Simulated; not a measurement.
SrTiO3 (Tausonite), computed twice by G0W0.

Symmetry: Pm-3m, No. 221, cubic system. The conventional cell has a = 3.905 Å, b = 3.905 Å, c = 3.905 Å, α = 90.00°, β = 90.00°, γ = 90.00°. Sr has 12 O at 2.76 Å nearest. Nearest to Ti lie 6 O at 1.95 Å. O has 2 Ti at 1.95 Å and 4 Sr at 2.76 Å nearest. Farther neighbours and most contacts between anions are not listed.

```
Sr Ti O
1.0
     3.90528    0.00000    0.00000
     0.00000    3.90528    0.00000
     0.00000    0.00000    3.90528
Sr Ti O
1 1 3
Direct
  0.50000 0.50000 0.50000
  0.00000 0.00000 0.00000
  0.50000 0.00000 0.00000
  0.00000 0.50000 0.00000
  0.00000 0.00000 0.50000
```

The cell and positions come from the Crystallography Open Database and are kept as given unless a step says otherwise.

The first (start PBE, 4×4×4 mesh, 702 empty bands, screening to 300 eV, PAW set soft_1 files; 1 × NVIDIA H100 80GB HBM3 (shared by 6 runs) with 2 threads of AMD EPYC 7R13 (Zen 3), shared host) gave, on its mesh: starting gap 1.87 eV, G0W0 gap 3.47 eV, RPA ε∞ (mean) 6.52, 17 s.

The second changes empty bands from 702 to 47 and screening cutoff (eV) from 300 to 150. What does it give?

It gave: starting gap 1.87 eV, G0W0 gap 3.45 eV, RPA ε∞ (mean) 6.52, 5.6 s. The G0W0 gap moves by −0.02 eV, +0.00 eV from the start and −0.02 eV from the correction. Σc changes by +0.81 eV at the valence top and +0.79 eV at the conduction bottom, and Σx − Vxc between them by +0.00 eV.

Limits: not at the basis limit; no spin-orbit coupling; coarse k mesh.

[Paths, hosts, dates, memory and timing lines, banners, echoed tables and standing remarks are left out of the program output.]

[Logs are printed without paths, hosts, clocks, repeated set-up lines and the standing remarks that a program may print on its own settings, such as how far it seeks lower states.]

[Runs of the session that timed out or met a known fault of the program may be left out.]

[Cells called generated may have been cut or substituted from an entry of the Crystallography Open Database or the Materials Project.]

[Hosts, paths, dates, database ids (printed as entryN), source tags and the programs' standing remarks are cut or masked in the printed files.]
